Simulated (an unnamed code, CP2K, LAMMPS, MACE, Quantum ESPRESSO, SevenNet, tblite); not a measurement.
**Bulk modulus of glassy 67P2O5-33MgO (mol %) (80 atoms) across programs**

How stiff is glassy 67P2O5-33MgO (mol %) (80 atoms) under an even change of volume, and do other programs and learned potentials give the same pressure and slope as plane waves?

Results are calculated, not measured.

## Step 1: The cell

The cell holds 80 atoms (20 P, 5 Mg and 55 O), with edges of 10.51, 10.51 and 10.51 Å. Recipe: 80 atoms (20 P, 5 Mg, 55 O) placed at random at 2.32 g/cm³, melted at 4000 K for 10 ps at fixed volume with the Morse and Coulomb pair potential with partial charges (Pedone, Malavasi, Menziani, Cormack and Segre, J. Phys. Chem. B 110, 11780 (2006)). Quenched from 4000 K to 300 K at 25 K/ps and fixed volume, held 5 ps. Then the atoms were relaxed with MACE MPA-0 medium in the fixed cell.

Bonds by pair of elements; cutoffs follow the first minimum of g(r), held within bounds set by covalent radii, and pairs that aren't listed don't count as bonded:

```
pair A-B  cutoff (Å)  bonds  mean length (Å)  spread (Å)  shortest (Å)  B about A  A about B
     O-P        2.11     83             1.58       0.101          1.46       1.51       4.15
    O-Mg        2.48     21             2.01       0.057          1.91      0.382        4.2
```

## Step 2: The reference input

Quantum ESPRESSO 7.5: Kohn-Sham DFT, PBE, SSSP efficiency 1.3.0 pseudopotentials, plane waves. Its input, pw.in, for the unchanged cell:

```
&control
  calculation = 'scf'
  pseudo_dir = './pseudo'
  outdir = './tmp'
  disk_io = 'none'
  tprnfor = .true.
  tstress = .true.
/
&system
  ibrav = 0
  nat = 80
  ntyp = 3
  ecutwfc = 60
  ecutrho = 480
  nosym = .true.
  occupations = 'smearing'
  smearing = 'fd'
  degauss = 0.003675
/
&electrons
  conv_thr = 4.0e-07
  electron_maxstep = 100
  mixing_beta = 0.4
  mixing_mode = 'plain'
  diagonalization = 'david'
/
ATOMIC_SPECIES
P 30.974 P.upf
Mg 24.305 Mg.upf
O 15.999 O.upf
CELL_PARAMETERS angstrom
10.51380 0.00000 0.00000
0.00000 10.51380 0.00000
0.00000 0.00000 10.51380
ATOMIC_POSITIONS crystal
P 0.56713 0.72270 0.54722
P 0.69007 0.13532 0.31230
P 0.46135 0.55348 0.33353
P 0.42574 0.98309 0.59976
[... 74 atom lines left out ...]
O 0.86152 0.86051 0.33163
O 0.12747 0.17569 0.38021
K_POINTS gamma
```

```console
$ OMP_NUM_THREADS=1 mpirun -np 2 pw.x -in pw.in > output.txt
```

It took 7.5 min on 2 MPI ranks of Arm Neoverse N1, shared host; peak memory 3.4 GiB.

It converged with an r.m.s. force component of 0.17 eV/Å and a pressure of -1.1 GPa.

## Step 3: The levels

Every level solves the same cells as single points. CPU time is summed over a level's finished runs, on a host shared with the other runs, so it is rough; the force column is the median over cells of the r.m.s. difference of force components from the reference.

```
                level                       basis or training data  k-points  runs finished  CPU time  peak memory (GiB)  force difference (meV/Å)
              QE, PBE      plane waves, SSSP efficiency, 60/480 Ry         Γ         3 of 3    45 min                3.5                 reference
CP2K double zeta, PBE  DZVP-MOLOPT-SR, GTH-PBE potentials, 1200 Ry         Γ         3 of 3         -                  -                       236
      tblite GFN1-xTB   tight binding with its own dispersion term         Γ         3 of 3         -                  -                       490
    MACE MPA-0 medium           trained on PBE(+U) plane-wave data         -         3 of 3         -                  -                       173
           SevenNet 0           trained on PBE(+U) plane-wave data         -         3 of 3         -                  -                       173
```

The reference's own r.m.s. force component runs from 169 to 175 meV/Å over these cells. MACE MPA-0 medium relaxed the atoms, so in the cells that it relaxed its own forces are small, and its entry isn't an independent test there.

## Step 4: Pressure against volume

The cell is scaled evenly, and at each volume MACE MPA-0 medium relaxes the atoms again before the single points. The unchanged volume is 14.527 Å³ an atom. Pressures in GPa:

```
                level   -3 %      0   +3 %
              QE, PBE  -0.10  -1.10  -2.18
CP2K double zeta, PBE   0.74  -0.24  -1.33
      tblite GFN1-xTB  -0.48  -1.40  -2.39
    MACE MPA-0 medium  -0.97  -1.87  -2.88
           SevenNet 0  -1.17  -2.09  -3.09
```

Energy less that of the unchanged cell at the same level, in meV an atom:

```
                level   -3 %  +3 %
              QE, PBE  -3.64  6.05
CP2K double zeta, PBE  -3.04  6.39
      tblite GFN1-xTB  -2.78  3.59
    MACE MPA-0 medium  -4.01  6.47
           SevenNet 0  -3.86  6.27
```

## Step 5: Moduli

From the three volumes nearest the unchanged one: B from the slope of pressure against ln V and from the curvature of the energy, the pressure that the slope of the energy implies, and the volume change at which the printed pressure crosses zero (a dash if it doesn't within the range).

```
                level  B from pressures (GPa)  B from energies (GPa)  printed pressure (GPa)  pressure from energies (GPa)  zero pressure at (%)
              QE, PBE                    34.8                   29.5                   -1.10                         -1.78                     -
CP2K double zeta, PBE                    34.4                   41.0                   -0.24                         -1.73                  -0.7
      tblite GFN1-xTB                    31.8                    9.9                   -1.40                         -1.17                     -
    MACE MPA-0 medium                    31.8                   30.1                   -1.87                         -1.93                     -
           SevenNet 0                    32.0                   29.6                   -2.09                         -1.86                     -
```

As a check by hand on the reference: from -3 to +3 % the pressure falls by 2.09 GPa while ln V grows by 0.0600, a ratio of 34.8 GPa.

Gap between the highest filled and the lowest empty level on the runs' k-points, in eV:

```
                level  -3 %     0  +3 %
              QE, PBE  1.47  1.23  1.04
CP2K double zeta, PBE  1.04  0.80  0.64
```

## Step 6: Findings

The plane-wave reference (PBE) gives a bulk modulus of 34.8 GPa from its pressures, at a volume where its pressure is -1.10 GPa, and the pressure stays negative over the whole range. Other programs at PBE: CP2K double zeta, PBE 34.4 GPa (-1 %); its pressure lies +0.85 GPa from the reference's. Learned potentials: MACE MPA-0 medium 31.8 GPa (-9 %) and SevenNet 0 32.0 GPa (-8 %); their pressures lie -0.99 to -0.77 GPa from the reference's.

Tight binding: tblite GFN1-xTB 31.8 GPa (-9 %); its pressure lies -0.31 GPa from the reference's. All slopes lie within 9 % of the reference's, while the pressures at one volume spread over 1.8 GPa, so the levels would settle at unlike volumes. Moduli from the energies run from 10 to 41 GPa and part from those from pressures by as much as -69 % (tblite GFN1-xTB); they rest on small differences of energy, and for levels other than MACE MPA-0 medium they hold the work of leftover forces. Printed pressure and the slope of the energy part noticeably for CP2K double zeta, PBE; the atoms move along a path that isn't these levels' own, so their forces do work along it, and an error in the stress can't be told from that. The reference's gap falls as the cell grows, from 1.47 eV at -3 % to 1.04 eV at +3 %.

**Limits.** The atoms follow MACE MPA-0 medium, not each level's own minimum, so these moduli only approach relaxed ones and hang on that choice. Three points at finite strain give rough moduli, at the given volume rather than at zero pressure. Pressures at a fixed plane-wave cutoff or in a small atom-centred basis hold some basis error. The quench rate of 25 K/ps is many orders above laboratory rates, so the cell is likely richer in defects and strain than a real sample. The reference samples only Γ, in a cell whose shortest periodic width is 11 Å. The reference isn't exact: its cutoffs and mesh weren't converged further here, and in our tests on small cells the SSSP efficiency potentials stood apart from two norm-conserving sets for C–F bonds most, for P–O and Y–O bonds less. Where levels are smeared, the DFT runs use Fermi–Dirac occupations at 580 K (0.05 eV), and energies are free energies.

[Logs are printed without paths, hosts, clocks, repeated set-up lines and the standing remarks that a program may print on its own settings, such as how far it seeks lower states.]

[Hosts, paths, dates, database ids (printed as entryN), source tags and the programs' standing remarks are cut or masked in the printed files.]
